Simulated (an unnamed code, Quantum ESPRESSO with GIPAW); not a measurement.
# RbSrCO3F: working out the 87Sr quadrupolar coupling

A plane-wave PAW calculation (PBEsol, the unnamed code) gives this electric field gradient, in 10²¹ V/m² and Cartesian axes, at one Sr site of RbSrCO3F (atom 1; SrF2O6; site symmetry -6m2):

```
      0.7990        0.0000        0.0000
      0.0000        0.7990        0.0000
      0.0000        0.0000       -1.5979
```

87Sr has spin 9/2, Q = 0.305 barn and |γ|/2π = 1.8511 MHz/T. The cell is the P-6m2 form of a database entry, atoms relaxed, static and at 0 K. The PAW files were made for PBE.

**Task.** Find C_Q, η_Q and ν_Q, and the shift and width of the central transition under fast MAS at 18.8 T and 20 T.

1. The tensor is symmetric and traceless. Its eigenvalues, ordered by size, are V_xx = 0.7990, V_yy = 0.7990 and V_zz = -1.5979.

2. η_Q = (V_xx − V_yy)/V_zz = 0.000.

3. C_Q = eQV_zz/h. One unit of 10²¹ V/m² with one barn gives 24.18 MHz, so C_Q = 24.18 × 0.305 × −1.5979 = -11.784 MHz. A spectrum shows its size, not its sign.

4. ν_Q = 3C_Q/[2I(2I−1)] = 0.491 MHz in size, and P_Q = |C_Q|√(1 + η²/3) = 11.784 MHz.

5. The resonances lie at ν0 = 34.80 and 37.02 MHz, so ν_Q/ν0 is 0.014 at most and second order holds. The centre of gravity moves by δ_Q = −(3/40)(P_Q/ν0)² F × 10⁶ ppm, with F = [I(I+1) − 3/4]/[I²(2I−1)²] = 0.01852: -159 ppm at 18.8 T and -141 ppm at 20 T.

6. Summing the second-order term over orientations gives a full width of 341 ppm (12 kHz) and 301 ppm (11 kHz). In ppm both fall as 1/B²: (18.8/20)² = 0.884. The spinning rate must pass the static width for this shape to show cleanly.

Run time: 1.2 s on 4 threads of Arm Neoverse V1, shared host (unnamed code, SCF and fields at the nuclei, PBEsol, RbSrCO3F, 7 atoms, k-mesh 4×4×4, cutoff 420 eV).

[Banner, clock, file and message-heading lines were taken out of the pw.x and gipaw.x logs.]

[Logs are printed without paths, hosts, clocks, repeated set-up lines and the standing remarks that a program may print on its own settings, such as how far it seeks lower states.]

[Hosts, paths, dates, database ids (printed as entryN), source tags and the programs' standing remarks are cut or masked in the printed files.]

[This study's Quantum ESPRESSO runs used a patched development version (8.0dev).]
